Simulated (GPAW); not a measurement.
# Core-hole calculation of the Ag L₃ edge in LiAg (Pm-3m)

What does one-electron theory with a core hole give for the Ag L₃ edge of LiAg (Pm-3m)?

Method: X-ray absorption from dipole matrix elements to empty bands, plane-wave PAW LDA, in GPAW 26.7.0.

### Step 1. The structure

Symmetry: Pm-3m, No. 221, cubic system. Conventional cell: a = 3.168 Å, b = 3.168 Å, c = 3.168 Å, α = 90.00°, β = 90.00°, γ = 90.00°. Nearest to Ag lie 8 Li at 2.74 Å. Li has 8 Ag at 2.74 Å nearest. Farther neighbours are not listed.

Structure file:

```
Ag Li
1.0
     3.16800    0.00000    0.00000
     0.00000    3.16800    0.00000
     0.00000    0.00000    3.16800
Ag Li
1 1
Cartesian
  1.5840 1.5840 1.5840
  0.0000 0.0000 0.0000
```

### Step 2. Ground state of the crystal

The ground state comes first: it tells whether the system has a gap, which decides how the excited electron is treated.

Contents of scf.py:

```python
import numpy as np
from ase import Atoms
from ase.parallel import parprint, paropen
from gpaw import GPAW, PW, FermiDirac, Mixer, MixerDif, setup_paths
from gpaw.test import gen
setup_paths.insert(0, '.')
gen('Ag', name='nch2p', xcname='LDA', corehole=(2, 1, 0), write_xml=True)
from gpaw.mpi import world
world.barrier()

atoms = Atoms('AgLi',
    cell=[[3.168, 0, 0],
     [0, 3.168, 0],
     [0, 0, 3.168]],
    scaled_positions=[[0.5, 0.5, 0.5],
     [0, 0, 0]],
    pbc=True)
atoms.calc = calc = GPAW(legacy_gpaw=True, mode=PW(500, force_complex_dtype=True), xc='LDA', setups={0: 'nch2p'},
    kpts={'size': (8, 8, 8), 'gamma': True}, occupations=FermiDirac(0.05),
    charge=0, mixer=Mixer(0.1, 5, 50), maxiter=150,
    convergence={'density': 0.0001, 'eigenstates': 1e-6}, txt='scf.txt')
energy = atoms.get_potential_energy() + calc.get_reference_energy()
ef = calc.get_fermi_level()
out = dict(energy=energy, fermi=ef, forces=atoms.get_forces().tolist())
parprint(f'all-electron energy {energy:.4f} eV, Fermi level {ef:.4f} eV')
ev = np.array([[calc.get_eigenvalues(k, s) for k in range(len(calc.get_ibz_k_points()))] for s in range(calc.get_number_of_spins())])
out['homo'], out['lumo'], out['counts'] = ev[ev < ef].max(), ev[ev > ef].min(), sorted(set((ev < ef).sum((0, 2)).tolist()))
out['filled'] = (ev[:, 0] < ef).sum(1).tolist()
import json
with paropen('out.json', 'w') as f:
    json.dump(out, f)
```

Run with:

```
$ OMP_NUM_THREADS=1 mpirun -n 4 gpaw python scf.py
```

Numbers of over 12 decimals in the logs are rounded to 6 here.

Output:

```text
Input parameters:
  convergence: {density: 0.0001,
                eigenstates: 1e-06}
  kpts: {gamma: True,
         size: (8, 8, 8)}
  maxiter: 150
  mixer: {backend: pulay,
          beta: 0.1,
          method: separate,
          nmaxold: 5,
          weight: 50}
  mode: {ecut: 500.0,
         force_complex_dtype: True,
         name: pw}
  occupations: {fixmagmom: False,
                name: fermi-dirac,
                width: 0.05}
  setups: {0: nch2p}

Initialize ...

[... PAW data sets ...]

Reference energy: -144664.141049  # eV

Spin-paired calculation

[... convergence settings ...]
Symmetries present (total): 48
  [... symmetry matrices ...]

512 k-points: 8 x 8 x 8 Monkhorst-Pack grid + [1/16,1/16,1/16]
35 k-points in the irreducible part of the Brillouin zone
       k-points in crystal coordinates                weights
   0:     0.00000000    0.00000000    0.00000000          1/512
   1:     0.12500000    0.00000000    0.00000000          6/512
   2:     0.12500000    0.12500000    0.00000000         12/512
   3:     0.12500000    0.12500000    0.12500000          8/512
   4:     0.25000000    0.00000000    0.00000000          6/512
   5:     0.25000000    0.12500000    0.00000000         24/512
   6:     0.25000000    0.12500000    0.12500000         24/512
   7:     0.25000000    0.25000000    0.00000000         12/512
   8:     0.25000000    0.25000000    0.12500000         24/512
   9:     0.25000000    0.25000000    0.25000000          8/512
          ...
  34:     0.50000000    0.50000000    0.50000000          1/512

Wave functions: Plane wave expansion
  Cutoff energy: 500.000 eV
  Number of coefficients (min, max): 784, 840
  Pulay-stress correction: 0.000000 eV/Ang^3 (de/decut=0.000000)
  Using FFTW library
  Wavefunction extrapolation:
    Improved wavefunction reuse through dual PAW basis

Occupation numbers: Fermi-Dirac:
  width: 0.0500  # eV

Eigensolver
   Davidson(niter=2)

Densities:
  Coarse grid: 18*18*18 grid
  Fine grid: 36*36*36 grid
  Total Charge: 0.000000

Density mixing:
  Method: separate
  Backend: pulay
  Linear mixing parameter: 0.1
  old densities: 5
  Width of damping distribution: 1.1
  Damping of long wavelength oscillations: 50

[... Hamiltonian set-up ...]
Number of atoms: 2
Number of atomic orbitals: 16
Number of bands in calculation: 15
Number of valence electrons: 18
Bands to converge: occupied

... initialized

Initializing position-dependent things.

Density initialized from atomic densities
Creating initial wave functions:
  15 bands from LCAO basis set

Positions:
   0 Ag     1.584000    1.584000    1.584000    ( 0.0000,  0.0000,  0.0000)
   1 Li     0.000000    0.000000    0.000000    ( 0.0000,  0.0000,  0.0000)

Unit cell:
           periodic     x           y           z      points  spacing
  1. axis:    yes    3.168000    0.000000    0.000000    18     0.1760
  2. axis:    yes    0.000000    3.168000    0.000000    18     0.1760
  3. axis:    yes    0.000000    0.000000    3.168000    18     0.1760

  Lengths:   3.168000   3.168000   3.168000
  Angles:   90.000000  90.000000  90.000000

Effective grid spacing dv^(1/3) = 0.1760

iter:   1    -7.254777
iter:   2    -6.732672   -2.02  -1.27
iter:   3    -6.379139   -2.08  -1.43
iter:   4    -6.365893   -3.48  -1.86
iter:   5    -6.352052   -3.23  -2.01
iter:   6    -6.351708   -4.56  -2.86
iter:   7    -6.351756c  -5.32  -3.04
iter:   8    -6.351611c  -5.40  -3.11
iter:   9    -6.351610c  -6.63c -4.00
iter:  10    -6.351610c  -7.21c -4.33c

Converged after 10 iterations.

Dipole moment: (0.000000, 0.000000, 0.000000) |e|*Ang

Energy contributions relative to reference atoms: (reference = -144664.141049)

Kinetic:         -3.607208
Potential:       +2.261488
External:        +0.000000
XC:              -5.163353
Entropy (-ST):   -0.003162
Local:           +0.159044
SIC:             +0.000000
--------------------------
Free energy:     -6.353191
Extrapolated:    -6.351610

Showing only first 2 kpts
 Kpt  Band  Eigenvalues  Occupancy
  0     7      0.73800    2.00000
  0     8      0.73800    2.00000
  0     9     11.35353    0.00000
  0    10     11.35353    0.00000

  1     7      0.65299    2.00000
  1     8      0.74507    2.00000
  1     9      9.97513    0.00000
  1    10     11.70832    0.00000

Fermi level: 4.49206

No gap
No difference between direct/indirect transitions

Forces in eV/Ang:
  0 Ag    0.00000    0.00000    0.00000
  1 Li    0.00000    0.00000    0.00000
Scalar-relativistic atomic LDA calculation for Ag (Silver, Z=47)
Core hole in 2p state (2p occupation: 6.0)
750 radial gridpoints.
|------------------------------------------------|
|------------------------------------------------|
[... the atom generator's iteration count ...]

Energy contributions:
-------------------------
Kinetic:    +5510.000836
XC:          -144.101411
Potential: -10674.873107
-------------------------
Total:      -5308.973682

state      eigenvalue         ekin         rmax
-----------------------------------------------
1s^2.0 :  -928.776947  1179.357643        0.020
2s^2.0 :  -136.824728   242.894140        0.114
2p^6.0 :  -122.903624   232.029195        0.091
3s^2.0 :   -25.066491    67.390895        0.333
3p^6.0 :   -20.478896    62.614659        0.326
3d^10.0:   -13.189680    56.492786        0.273
4s^2.0 :    -3.490816    17.123243        0.822
4p^6.0 :    -2.156374    14.169811        0.875
4d^10.0:    -0.281652     7.720670        1.037
5s^1.0 :    -0.173029     1.452445        2.486
5p^0.0 :    -0.031010     0.511555        3.670
-----------------------------------------------
(units: Bohr and Hartree)

Generating PAW setup
Kinetic energy of the core from tauc = 5480.834994470322
Cutoffs:
rc(s)=2.430
rc(p)=2.510
rc(d)=2.230
rc(vbar)=2.460
rc(comp)=2.370
rc(nct)=2.510

Kinetic energy of the core states: 5346.322821
Charge: 0.0
Core electrons: 30.0
Valence electrons: 17.0
Pseudo-core charge: 0.069447
Shape function alpha=1.780
Pseudo-electron charge 6.189384
state    eigenvalue         norm
--------------------------------
5s(1) :    -0.173029     1.052842
*s    :     0.826971
4p(6) :    -2.156374     0.098157
5p(0) :    -0.031010     1.000632
4d(10):    -0.281652     0.447815
*d    :     0.718348
--------------------------------

Diagonalizing with gridspacing h=0.050

state   all-electron     PAW
-------------------------------
5s:      -0.173029    -0.173164
4p:      -2.156374    -2.156890
4d:      -0.281652    -0.282465
*f:                    0.070818
-------------------------------
all-electron energy -144670.4927 eV, Fermi level 4.4921 eV
```

Wall time 6 s (4 MPI ranks of Intel Xeon Platinum 8488C (Sapphire Rapids), shared host); peak memory 0.16 GiB.

The mesh shows no gap, so the system is treated as a metal and the core electron is put at the Fermi level (neutral cell).

### Step 3. Spectrum without a core hole, Ag atom 1

Without a hole the spectrum is the empty density of states of the right symmetry on the absorber, weighted by matrix elements. It needs only the small cell and serves as the baseline. The data set with a hole of occupation 0 only carries the core orbital.

The absorber has 8 Li at 2.74 Å and 6 Ag at 3.17 Å (cube and octahedron, as in bcc, site symmetry m-3m).

Contents of xas.py:

```python
import numpy as np
from ase import Atoms
from ase.parallel import parprint, paropen
from gpaw import GPAW, PW, FermiDirac, Mixer, MixerDif, setup_paths
from gpaw.test import gen
setup_paths.insert(0, '.')
gen('Ag', name='nch2p', xcname='LDA', corehole=(2, 1, 0), write_xml=True)
from gpaw.mpi import world
world.barrier()

atoms = Atoms('AgLi',
    cell=[[3.168, 0, 0],
     [0, 3.168, 0],
     [0, 0, 3.168]],
    scaled_positions=[[0.5, 0.5, 0.5],
     [0, 0, 0]],
    pbc=True)
atoms.calc = calc = GPAW(legacy_gpaw=True, mode=PW(500, force_complex_dtype=True), xc='LDA', setups={0: 'nch2p'},
    kpts={'size': (11, 11, 11), 'gamma': True}, occupations=FermiDirac(0.1),
    charge=0, mixer=Mixer(0.1, 5, 50), maxiter=150,
    convergence={'density': 0.0001, 'eigenstates': 1e-6}, txt='scf.txt')
energy = atoms.get_potential_energy() + calc.get_reference_energy()
ef = calc.get_fermi_level()
out = dict(energy=energy, fermi=ef, forces=atoms.get_forces().tolist())
parprint(f'all-electron energy {energy:.4f} eV, Fermi level {ef:.4f} eV')
ev = np.array([[calc.get_eigenvalues(k, s) for k in range(len(calc.get_ibz_k_points()))] for s in range(calc.get_number_of_spins())])
out['homo'], out['lumo'], out['counts'] = ev[ev < ef].max(), ev[ev > ef].min(), sorted(set((ev < ef).sum((0, 2)).tolist()))
out['filled'] = (ev[:, 0] < ef).sum(1).tolist()

from ase.units import Ha
from gpaw.xas import dipole_matrix_elements
nb = int(calc.get_number_of_electrons() / 2) + 22
top = nb
nscf = calc.fixed_density(kpts={'size': (8, 8, 8), 'gamma': True},
    convergence={'eigenstates': 1.0}, txt='nscf.txt')
nscf.diagonalize_full_hamiltonian(nbands=nb)
cell = atoms.cell.array
ops = [cell.T @ U.T @ np.linalg.inv(cell.T) for U in nscf.wfs.kd.symmetry.op_scc]
E = np.arange(-25, 34, 0.1)
fwhm = np.interp(E, [4, 25], [2.4, 3.5])
Y, X, zero, highest = 0, 0, 1e9, 1e9
for spin in range(nscf.get_number_of_spins()):
    wfs = nscf.wfs
    mine = wfs.bd.get_slice()  # this rank's bands
    A = dipole_matrix_elements(wfs.setups[0])
    eps = np.zeros((wfs.kd.nibzkpts, nb))
    d = np.zeros((3, A.shape[1], wfs.kd.nibzkpts, nb), complex)
    for kpt in wfs.kpt_u:
        if kpt.s == spin and 0 in kpt.P_ani:
            eps[kpt.k, mine] = kpt.eps_n * Ha
            d[:, :, kpt.k, mine] = (kpt.weight * wfs.nspins / 2) ** 0.5 * np.inner(A, kpt.P_ani[0])
    world.sum(eps)
    world.sum(d)
    T = np.einsum('amkn,bmkn->abkn', d, d.conj()).real
    T = sum(np.einsum('ai,ijkn,bj->abkn', R, T, R) for R in ops) / len(ops)
    empty = eps > ef
    zero, highest = min(zero, eps[empty].min()), min(highest, eps[:, top - 1].min())
    lines = [(eps, T, empty)] if spin == 0 else lines + [(eps, T, empty)]
for eps, T, empty in lines:
    f = np.einsum('aakn->akn', T).reshape(3, -1)
    x = eps.ravel() - zero
    w = np.interp(x, E, fwhm) / 2.35482
    g = np.exp(-0.5 * ((E[:, None] - x) / w) ** 2) / (w * (2 * np.pi) ** 0.5)
    Y = Y + (f * empty.ravel()) @ g.T
    X = X + (f * ~empty.ravel()) @ g.T
out.update(E=E.round(2).tolist(), xas=Y.tolist(), xes=X.tolist(), zero=zero, valid=highest - zero, nk=len(eps), nb=nb)
for i in range(0, len(E), 10):
    parprint(f'{E[i]:7.2f}', *(f'{v:10.3e}' for v in Y[:, i]))
import json
with paropen('out.json', 'w') as f:
    json.dump(out, f)
```

Run with:

```
$ OMP_NUM_THREADS=1 mpirun -n 4 gpaw python xas.py
```

Output:

```text
Input parameters:
  convergence: {density: 0.0001,
                eigenstates: 1e-06}
  kpts: {gamma: True,
         size: (11, 11, 11)}
  maxiter: 150
  mixer: {backend: pulay,
          beta: 0.1,
          method: separate,
          nmaxold: 5,
          weight: 50}
  mode: {ecut: 500.0,
         force_complex_dtype: True,
         name: pw}
  occupations: {fixmagmom: False,
                name: fermi-dirac,
[...]
*d    :     0.718348
--------------------------------

Diagonalizing with gridspacing h=0.050

state   all-electron     PAW
-------------------------------
5s:      -0.173029    -0.173164
4p:      -2.156374    -2.156890
4d:      -0.281652    -0.282465
*f:                    0.070818
-------------------------------
all-electron energy -144670.4673 eV, Fermi level 4.5913 eV
[...]
32.00  4.695e-06  4.695e-06  4.695e-06
  33.00  4.409e-06  4.409e-06  4.409e-06
[key lines of the parts left out:]
Converged after 10 iterations.
Dipole moment: (0.000000, 0.000000, 0.000000) |e|*Ang
Free energy:     -6.336262
Fermi level: 4.59129
```

It took 15 s on 4 MPI ranks; peak memory 0.25 GiB; 58 s of CPU time.

The Ag L₃ spectrum, Ag atom 1, no core hole (energy from the lowest empty level; intensity scaled to a mean of 1 over the first 20 eV):

```
E (eV)  intensity
  -2.0       0.02
  -1.5       0.05
  -1.0       0.12
  -0.5       0.25
   0.0       0.42
   0.5       0.59
   1.0       0.71
   1.5       0.75
   2.0       0.74
   2.5       0.72
   3.0       0.72
   3.5       0.75
   4.0       0.79
   4.5       0.86
   5.0       0.98
   5.5       1.15
   6.0       1.35
   6.5       1.54
   7.0       1.65
   7.5       1.64
   8.0       1.54
   8.5       1.40
   9.0       1.26
   9.5       1.17
  10.0       1.12
  10.5       1.08
  11.0       1.04
  11.5       1.00
  12.0       0.96
  12.5       0.94
  13.0       0.94
  13.5       0.97
  14.0       0.99
  14.5       0.99
  15.0       0.96
  15.5       0.89
  16.0       0.82
  16.5       0.76
  17.0       0.74
  17.5       0.76
  18.0       0.82
  18.5       0.91
  19.0       1.01
  19.5       1.11
  20.0       1.19
  20.5       1.25
  21.0       1.28
  21.5       1.29
  22.0       1.30
  22.5       1.29
  23.0       1.28
  23.5       1.27
  24.0       1.25
  24.5       1.24
  25.0       1.23
  25.5       1.23
  26.0       1.22
  26.5       1.21
  27.0       1.19
  27.5       1.17
  28.0       1.16
  28.5       1.15
  29.0       1.16
  29.5       1.18
  30.0       1.22
  30.5       1.26
  31.0       1.29
  31.5       1.30
  32.0       1.29
```

Main maxima below 30 eV (height): 7.2 eV (1.66), 14.2 eV (1.00) and 21.8 eV (1.30). At an L edge the dipole rule selects empty d and s states; the absorber's d shell is nominally full, so the onset shows only d character mixed into the empty bands.

The same matrix elements for filled bands give the Ag L₃ emission of Ag atom 1 (ground-state approximation; energy from the lowest empty level, largest value 1):

```
E (eV)  emission
-24.00      0.00
-23.25      0.00
-22.50      0.00
-21.75      0.00
-21.00      0.00
-20.25      0.00
-19.50      0.00
-18.75      0.00
-18.00      0.00
-17.25      0.00
-16.50      0.00
-15.75      0.00
-15.00      0.00
-14.25      0.00
-13.50      0.00
-12.75      0.00
-12.00      0.00
-11.25      0.00
-10.50      0.00
 -9.75      0.00
 -9.00      0.00
 -8.25      0.00
 -7.50      0.03
 -6.75      0.15
 -6.00      0.45
 -5.25      0.83
 -4.50      1.00
 -3.75      0.78
 -3.00      0.40
 -2.25      0.15
 -1.50      0.06
 -0.75      0.03
  0.00      0.01
  0.75      0.00
  1.50      0.00
  2.25      0.00
  3.00      0.00
```

Emission maxima: -4.6 eV (1.00).

### Step 4. Reference energy of the supercell

The photon energy needs a difference of total energies, so the cell and mesh of the coming hole run are first run without a hole.

scf.py: that of step 2 with these lines changed.

```diff
@@ -10,11 +10,17 @@
 
-atoms = Atoms('AgLi',
-    cell=[[3.168, 0, 0],
-     [0, 3.168, 0],
-     [0, 0, 3.168]],
-    scaled_positions=[[0.5, 0.5, 0.5],
-     [0, 0, 0]],
+atoms = Atoms('Ag4Li4',
+    cell=[[3.168, 3.168, 3.168],
+     [-3.168, 3.168, -3.168],
+     [-3.168, -3.168, 3.168]],
+    scaled_positions=[[0.5, 0, 0],
+     [0.5, 0.5, 0.5],
+     [0, 0, 0.5],
+     [0, 0.5, 0],
+     [0, 0, 0],
+     [0, 0.5, 0.5],
+     [0.5, 0, 0.5],
+     [0.5, 0.5, 0]],
     pbc=True)
 atoms.calc = calc = GPAW(legacy_gpaw=True, mode=PW(500, force_complex_dtype=True), xc='LDA', setups={0: 'nch2p'},
-    kpts={'size': (8, 8, 8), 'gamma': True}, occupations=FermiDirac(0.05),
+    kpts={'size': (6, 6, 6), 'gamma': True}, occupations=FermiDirac(0.1),
     charge=0, mixer=Mixer(0.1, 5, 50), maxiter=150,
```

Run with:

```
$ OMP_NUM_THREADS=1 mpirun -n 4 gpaw python scf.py
```

Output:

```text
Input parameters:
  convergence: {density: 0.0001,
                eigenstates: 1e-06}
  kpts: {gamma: True,
         size: (6, 6, 6)}
  maxiter: 150
  mixer: {backend: pulay,
          beta: 0.1,
          method: separate,
          nmaxold: 5,
          weight: 50}
  mode: {ecut: 500.0,
         force_complex_dtype: True,
         name: pw}
  occupations: {fixmagmom: False,
                name: fermi-dirac,
[...]
*s    :     0.826971
4p(6) :    -2.156374     0.098157
5p(0) :    -0.031010     1.000632
4d(10):    -0.281652     0.447815
*d    :     0.718348
--------------------------------

Diagonalizing with gridspacing h=0.050

state   all-electron     PAW
-------------------------------
5s:      -0.173029    -0.173164
4p:      -2.156374    -2.156890
4d:      -0.281652    -0.282465
*f:                    0.070818
-------------------------------
all-electron energy -578681.9271 eV, Fermi level 4.5899 eV
[key lines of the parts left out:]
Converged after 11 iterations.
Dipole moment: (0.000000, 0.000000, -0.000000) |e|*Ang
Free energy:    -25.390484
Fermi level: 4.58988
```

It took 21 s on 4 MPI ranks; peak memory 0.26 GiB; 85 s of CPU time.

Reference energy: -578681.927 eV with the cores included.

(Part 1 of 2 ends here.)

[Banner, clock and machine lines of the logs are left out without a mark of their own.]

[Logs are printed without paths, hosts, clocks, repeated set-up lines and the standing remarks that a program may print on its own settings, such as how far it seeks lower states.]

[Hosts, paths, dates, database ids (printed as entryN), source tags and the programs' standing remarks are cut or masked in the printed files.]

[Lists of maxima count a maximum above −3 eV only where it reaches 4 % of the highest in the window and stands out from its surroundings by 2 % of it (1.5 % where it reaches 55 %); shoulders and weaker maxima are passed over, and of the rest the first, up to two pre-edge ones and the few strongest are named.]
